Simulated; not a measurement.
## ZrRu: the spin part of the Knight shift

Wanted: spin susceptibility and spin part of the Knight shift of ZrRu, from the response to a Zeeman field.

Method: DFT, PBE, plane-wave PAW, default files (PAW set soft_2), collinear spin, scalar-relativistic.

### Step 1. The structure

Symmetry: Pm-3m, No. 221, cubic system. The conventional cell has a = 3.253 Å, b = 3.253 Å, c = 3.253 Å, α = 90.00°, β = 90.00°, γ = 90.00°. Nearest to Ru lie 8 Zr at 2.82 Å. Zr has 8 Ru at 2.82 Å nearest. Farther neighbours are not listed.

The cell is an entry of the Crystallography Open Database; it need not be the form that is stable at ambient conditions.

### Step 2. The crystal in a Zeeman field

A field acting on the spins alone polarises the electrons at the Fermi level, and through exchange the cores. The spin density that this leaves at a nucleus gives the contact field (2μ₀/3) μB ρ_s, and its ratio to B is the isotropic contact shift K; the spin-dipolar anisotropy is not included. The field, 200 T, is far above laboratory fields so that the moment stands clear of numerical noise; it splits the spins by 23 meV, against a smearing of 100 meV. The net moment comes from states near the Fermi level, so the mesh must be dense.

input.yaml

```yaml
crystal:
  lattice:
    - [3.253, 0.0, 0.0]
    - [0.0, 3.253, 0.0]
    - [0.0, 0.0, 3.253]
  atoms:
    - { symbol: Ru, position: [0.0, 0.0, 0.0] }
    - { symbol: Zr, position: [0.5, 0.5, 0.5] }
kpoints:
  mp_grid: { grid: [17, 17, 17] }
scf:
  lower_state_search: "off"
  occupations: { method: fermi_dirac, width: 0.1 }
  convergence: { dr2_threshold: 1.0e-10 }
hamiltonian:
  xc: pbe
output:
  efg:
    contact_densities: true
    quadrupole_moments_barn: { Ru: 0.079, Zr: -0.176 }
  forces: false
  dos: { de: 0.02 }
  write_density: true
  write_potential: true
  elf: true
  volumetric_format: npy
magnetization:
  spin_polarized: true
  magnetic_field: 200
```

Launch:

```bash
> dft run input.yaml --threads 4 --pin off --max-ram 8192MiB --backend cpu --events-out ev --progress --plain --runs-dir out
```

Numbers of over 12 decimals in the logs are rounded to 6 here.

Log:

```text
[a pick of lines, long numbers rounded; other set-up, energy and force rows are left out]
Functional definition: PBE
Basis set: ecut = 420 eV, 691 PW (Γ)
Symmetry: 48 space group operations
k-points: 165 of 4913
SCF iter   1: F=—  HF=-10068.762641 eV  |F-HF|=—  |Δ(HF+E_count)|=         —  Δρ=1.32e-1 (↑1.32e-1 ↓1.32e-1)  dr2=4.25e1  dr2_m=2.43e-5  M=0.013 μB ∫|m|=0.013 μB  β_m=1.00  ethr=3.10e-3  ⟨swp⟩=5.0  Hψ=28408  notcnv=0
preconditioner: auto → none  [metal: Δε(μ)=0.021 eV  Ē_g=6.848 eV  σ=0.100 eV  W_gap=0.05  n_scr=6 (ndim 8)  ℏωp=21.9 eV  f_vac=0.000  D(μ)=1.12/eV (n_scr^D=6)  sad-step TF]
SCF iter   2: F=—  HF=-10061.195536 eV  |F-HF|=—  |Δ(HF+E_count)|=    7.57e0  Δρ=7.04e-2 (↑4.62e-2 ↓7.04e-2)  dr2=8.53e-1  dr2_m=9.91e-1  M=2.584 μB ∫|m|=2.584 μB  ethr=3.10e-3  ⟨swp⟩=3.0  Hψ=17298  notcnv=0  defer=26
SCF iter   3: F=—  HF=-10063.357593 eV  |F-HF|=—  |Δ(HF+E_count)|=         —  Δρ=6.32e-2 (↑6.32e-2 ↓4.15e-2)  dr2=5.94e-1  dr2_m=7.22e-1  M=0.286 μB ∫|m|=0.309 μB  β_m=0.30  ethr=3.05e-3  ⟨swp⟩=1.1  Hψ=8189  notcnv=0  defer=24
SCF iter   4: F=—  HF=-10063.603916 eV  |F-HF|=—  |Δ(HF+E_count)|=   2.46e-1  Δρ=4.46e-2 (↑3.22e-2 ↓4.46e-2)  dr2=6.45e-1  dr2_m=3.66e-1  M=0.241 μB ∫|m|=0.256 μB  β_m=0.30  ethr=2.12e-3  ⟨swp⟩=2.1  Hψ=10710  notcnv=0  defer=31
SCF iter   5: F=—  HF=-10063.673097 eV  |F-HF|=—  |Δ(HF+E_count)|=   6.92e-2  Δρ=3.34e-2 (↑3.34e-2 ↓2.39e-2)  dr2=1.32e-1  dr2_m=2.16e-1  M=0.155 μB ∫|m|=0.186 μB  β_m=0.30  ethr=2.12e-3  ⟨swp⟩=2.0  Hψ=11358  notcnv=0  defer=90
SCF iter   6: F=—  HF=-10063.753994 eV  |F-HF|=—  |Δ(HF+E_count)|=   8.09e-2  Δρ=2.03e-2 (↑1.80e-2 ↓2.03e-2)  dr2=7.74e-3  dr2_m=1.12e-1  M=0.126 μB ∫|m|=0.159 μB  β_m=0.30  ethr=4.70e-4  ⟨swp⟩=2.0  Hψ=10896  notcnv=0  defer=96
SCF iter   7: F=—  HF=-10063.790847 eV  |F-HF|=—  |Δ(HF+E_count)|=   3.69e-2  Δρ=1.48e-2 (↑1.48e-2 ↓1.36e-2)  dr2=1.30e-3  dr2_m=6.33e-2  M=0.094 μB ∫|m|=0.130 μB  β_m=0.30  ethr=2.76e-5  ⟨swp⟩=2.0  Hψ=10805  notcnv=0  defer=96
SCF iter   8: F=—  HF=-10063.809837 eV  |F-HF|=—  |Δ(HF+E_count)|=   1.90e-2  Δρ=1.11e-2 (↑1.01e-2 ↓1.11e-2)  dr2=2.22e-3  dr2_m=3.52e-2  M=0.074 μB ∫|m|=0.111 μB  β_m=0.65  ethr=4.64e-6  ⟨swp⟩=2.0  Hψ=10133  notcnv=0  defer=96
SCF iter   9: F=—  HF=-10063.897926 eV  |F-HF|=—  |Δ(HF+E_count)|=   8.81e-2  Δρ=1.73e-2 (↑1.73e-2 ↓1.30e-2)  dr2=5.74e-1  dr2_m=2.27e-3  M=0.018 μB ∫|m|=0.053 μB  β_m=0.29  ethr=4.64e-6  ⟨swp⟩=3.0  Hψ=15494  notcnv=0  defer=96  recentre
SCF iter  10: F=—  HF=-10063.833737 eV  |F-HF|=—  |Δ(HF+E_count)|=         —  Δρ=2.09e-4 (↑2.02e-4 ↓2.09e-4)  dr2=1.21e-5  dr2_m=7.65e-6  M=0.007 μB ∫|m|=0.007 μB  β_m=0.40  ethr=4.64e-6  ⟨swp⟩=4.9  Hψ=25126  notcnv=0  defer=60
SCF iter  11: F=—  HF=-10063.833744 eV  |F-HF|=—  |Δ(HF+E_count)|=   6.97e-6  Δρ=2.09e-4 (↑1.04e-4 ↓2.09e-4)  dr2=2.50e-5  dr2_m=3.45e-6  M=0.007 μB ∫|m|=0.007 μB  β_m=0.40  ethr=4.32e-8  ⟨swp⟩=2.2  Hψ=13662  notcnv=0  defer=60
SCF iter  12: F=—  HF=-10063.833747 eV  |F-HF|=—  |Δ(HF+E_count)|=   2.92e-6  Δρ=1.81e-4 (↑1.81e-4 ↓1.13e-4)  dr2=3.51e-5  dr2_m=2.13e-6  M=0.008 μB ∫|m|=0.008 μB  β_m=0.15  ethr=4.32e-8  ⟨swp⟩=2.0  Hψ=8884  notcnv=0  defer=60
SCF iter  13: F=—  HF=-10063.833744 eV  |F-HF|=—  |Δ(HF+E_count)|=   3.33e-6  Δρ=7.88e-5 (↑6.41e-5 ↓7.88e-5)  dr2=3.94e-7  dr2_m=1.19e-6  M=0.008 μB ∫|m|=0.008 μB  β_m=0.39  ethr=4.32e-8  ⟨swp⟩=2.0  Hψ=8027  notcnv=0  defer=60
SCF iter  14: F=—  HF=-10063.833745 eV  |F-HF|=—  |Δ(HF+E_count)|=   1.32e-6  Δρ=1.44e-5 (↑1.44e-5 ↓4.09e-6)  dr2=5.67e-8  dr2_m=1.76e-8  M=0.008 μB ∫|m|=0.008 μB  β_m=0.65  ethr=1.41e-9  ⟨swp⟩=2.0  Hψ=11387  notcnv=0  defer=60
SCF iter  15: F=—  HF=-10063.833745 eV  |F-HF|=—  |Δ(HF+E_count)|=   1.62e-8  Δρ=4.96e-6 (↑4.48e-6 ↓4.96e-6)  dr2=4.46e-9  dr2_m=5.91e-9  M=0.008 μB ∫|m|=0.008 μB  β_m=0.82  ethr=2.03e-10  ⟨swp⟩=2.0  Hψ=9678  notcnv=0  defer=60
SCF iter  16: F=—  HF=-10063.833745 eV  |F-HF|=—  |Δ(HF+E_count)|=   7.89e-9  Δρ=1.57e-6 (↑9.87e-7 ↓1.57e-6)  dr2=2.43e-10  dr2_m=4.95e-10  M=0.008 μB ∫|m|=0.008 μB  β_m=0.91  ethr=1.59e-11  ⟨swp⟩=2.0  Hψ=11180  notcnv=0  defer=60
SCF iter  17: F=-10063.833745 eV  HF=-10063.833745 eV  |F-HF|=2.00e-11  |Δ(HF+E_count)|=  8.29e-10  Δρ=2.44e-7 (↑1.91e-7 ↓2.44e-7)  dr2=3.86e-12  dr2_m=1.38e-11  M=0.008 μB ∫|m|=0.008 μB  β_m=0.96  ethr=1.00e-12  ⟨swp⟩=3.8  Hψ=18396  notcnv=0
SCF iter  18: F=-10063.833745 eV  HF=-10063.833745 eV  |F-HF|=7.28e-12  |Δ(HF+E_count)|=  4.00e-11  Δρ=7.60e-8 (↑7.60e-8 ↓3.26e-8)  dr2=6.07e-12  dr2_m=3.54e-13  M=0.008 μB ∫|m|=0.008 μB  β_m=0.97  ethr=1.00e-12  ⟨swp⟩=1.0  Hψ=15486  notcnv=0
SCF iter  19: F=-10063.833745 eV  HF=-10063.833745 eV  |F-HF|=1.82e-12  |Δ(HF+E_count)|=  3.64e-12  Δρ=6.52e-9 (↑5.89e-9 ↓6.52e-9)  dr2=4.53e-14  dr2_m=5.00e-15  M=0.008 μB ∫|m|=0.008 μB  ethr=1.00e-12  ⟨swp⟩=1.0  Hψ=15107  notcnv=0
SCF converged after 19 iterations
Magnetization: 0.0082 μB (14.0041 up, 13.9959 down)
Absolute magnetization: 0.0082 μB (∫|ρ↑−ρ↓|, with the PAW one-centre terms)
Per-site moments (μB) at R_I (Å): [(0.00434387, 1.162087), (0.00181665, 1.162087)]
Free energy (F): -10063.833745 eV
Fermi energy:    18.914801 eV
--- PAW observables at the nuclei: V_zz in 10²¹ V/m², potentials from the cell's mean, atoms counted from 1 ---
  atom   1  Ru V_zz =    +0.000000   η = 0.0000   by run symmetry: forbidden   C_q = +0.0000 MHz
            electrostatic potential = -6801.025873 V   contact ρ = 719493.165564 e/Å³   contact ρ_s (e/Å³): all electrons +0.014993, valence +0.035678
  atom   2  Zr V_zz =    +0.000000   η = 0.0000   by run symmetry: forbidden   C_q = -0.0000 MHz
            electrostatic potential = -5933.575337 V   contact ρ = 490539.418149 e/Å³   contact ρ_s (e/Å³): all electrons +0.001955, valence +0.003545
--- Band table (eV; the first three rows and the last of 330) ---
  k-point 0 ↑: bands = ["-53.6514", "-29.9650", "-23.6414", "-23.6414", "-23.6414", "-7.8025", "-7.8025", "-7.8025", "12.1677", "14.0892", "14.0892", "17.2790", "17.2790", "17.2790", "20.6864", "20.6864", "23.7401", "23.7401", "23.7401", "27.3884", "27.3884"]
  k-point 1 ↑: bands = ["-53.6513", "-29.9641", "-23.6435", "-23.6411", "-23.6411", "-7.8205", "-7.8019", "-7.8019", "12.2408", "14.1233", "14.1469", "17.2717", "17.2717", "17.2987", "20.6048", "20.7162", "23.4814", "23.4814", "23.6944", "27.1782", "27.7204"]
  k-point 2 ↑: bands = ["-53.6508", "-29.9612", "-23.6492", "-23.6402", "-23.6402", "-7.8717", "-7.8003", "-7.8003", "12.4555", "14.2249", "14.3139", "17.2523", "17.2523", "17.3562", "20.3702", "20.7988", "22.8932", "22.8932", "23.5632", "26.6281", "28.5278"]
  k-point 164 ↓: bands = ["-53.6107", "-29.8216", "-23.6776", "-23.6774", "-23.6774", "-8.1735", "-8.1735", "-8.1723", "16.1241", "16.2134", "16.2134", "17.0157", "17.0157", "17.0631", "19.0765", "19.0765", "24.0715", "24.0715", "25.6067", "28.4940", "28.8769"]
```

It took 2.6 s on 4 threads of AMD EPYC 9B45 (Zen 5), shared host; peak memory 0.57 GiB; 9.1 s of CPU time.

The moment is 0.00825 μB a cell, a spin susceptibility of 11.5 × 10⁻⁶ emu per mole of atoms. With 7.769 T for 1 e/Å³:

```csv
site,nucleus,contact shift (ppm),from valence states,rest (mostly cores)
Ru,99Ru,582,1390,-804
Zr,91Zr,76,138,-62
```

The split depends on the files: semicore shells that they treat as valence count in the first part.

### Step 3. Is the response linear?

The shift is a ratio that holds only while the moment grows in step with the field, so the field is doubled.

input.yaml: that of step 2 with these lines changed.

```diff
@@ -21,9 +21,4 @@
   forces: false
-  dos: { de: 0.02 }
-  write_density: true
-  write_potential: true
-  elf: true
-  volumetric_format: npy
 magnetization:
   spin_polarized: true
-  magnetic_field: 200
+  magnetic_field: 400
```

Log:

```text
[a pick of lines, long numbers rounded; other set-up, energy and force rows are left out]
[...]
Basis set: ecut = 420 eV, 691 PW (Γ)
[... 1 set-up line as in the run before ...]
k-points: 165 of 4913
[...]
SCF converged after 19 iterations
Magnetization: 0.0165 μB (14.0083 up, 13.9917 down)
Absolute magnetization: 0.0165 μB (∫|ρ↑−ρ↓|, with the PAW one-centre terms)
Per-site moments (μB) at R_I (Å): [(0.00869549, 1.162087), (0.00363796, 1.162087)]
Free energy (F): -10063.833889 eV
Fermi energy:    18.914542 eV
[...]
atom   1  Ru V_zz =    -0.000000   η = 0.0000   by run symmetry: forbidden   C_q = -0.0000 MHz
[...]
atom   2  Zr V_zz =    +0.000000   η = 0.0000   by run symmetry: forbidden   C_q = -0.0000 MHz
[...]
```

Wall time 2.4 s (4 threads); peak memory 0.57 GiB; 8.5 s of CPU time.

The moment goes from 0.00825 to 0.0165 μB, a factor of 2.00, and the shift of Ru from 582 to 583 ppm. The response is linear on all sites, to 3 % of the larger of shift and valence part or 3 ppm; the largest move is +0 ppm, on Ru.

### Step 4. Other settings

Each row names what differs in the settings from the first run, the PAW files staying the same unless named (PBE, default files (PAW set soft_2), mesh 17×17×17, fermi dirac smearing of 0.1 eV, cutoff 420 eV, 200 T). Shifts in ppm; times on 4 threads of AMD EPYC 9B45 (Zen 5), shared host.

```csv
run,time,χ_s (10⁻⁶ emu/mol),Ru,Zr
first run,2.6 s,11.5,582,76
mesh 9×9×9,1.1 s,9.85,742,146
mesh 21×21×21,3.6 s,12.1,591,99
fermi dirac 0.025 eV,2.5 s,7.43,1140,359
mesh 6×6×6,0.94 s,25.3,-1000,200
fermi dirac 0.15 eV,2.6 s,13.3,803,109
```

### Step 5. Results

```
99Ru contact shift  : 582 ppm
91Zr contact shift  : 76 ppm
spin susceptibility : 11.5 × 10⁻⁶ emu per mole of atoms
```

What this shows: The spin part of the Knight shift is 582 ppm on Ru and 76 ppm on Zr in the first run. For its size, with shifts under 60 ppm counted as 60, Zr moves most with the settings. Widening the smearing to 0.15 eV changes the shift of Zr by +43 %. The finer mesh 21×21×21 changes the shift of Zr by +30 %; at least one site moves by over 5 %, so the first run is not converged in the mesh. Narrowing the smearing to 0.025 eV on the same mesh changes the shift of Zr by +372 %; a narrower smearing also needs a finer mesh, so this mixes a real change with noise. Over the rows of this table on the first cell the shift spans -1000 to 1140 ppm on Ru and 76 to 359 ppm on Zr. On Ru the runs differ even in sign. On Ru the cores give a negative part that offsets part of the valence part, as is usual where d states carry the induced moment. On Zr the cores give a negative part that offsets part of the valence part, as is usual where d states carry the induced moment. 1 further run of this session (failed, refused or on trial settings) is not shown. The orbital shift is left out; on d- and f-block metals such as Ru and Zr it can be large.

[Logs are printed without paths, hosts, clocks, repeated set-up lines and the standing remarks that a program may print on its own settings, such as how far it seeks lower states.]

[Hosts, paths, dates, database ids (printed as entryN), source tags and the programs' standing remarks are cut or masked in the printed files.]
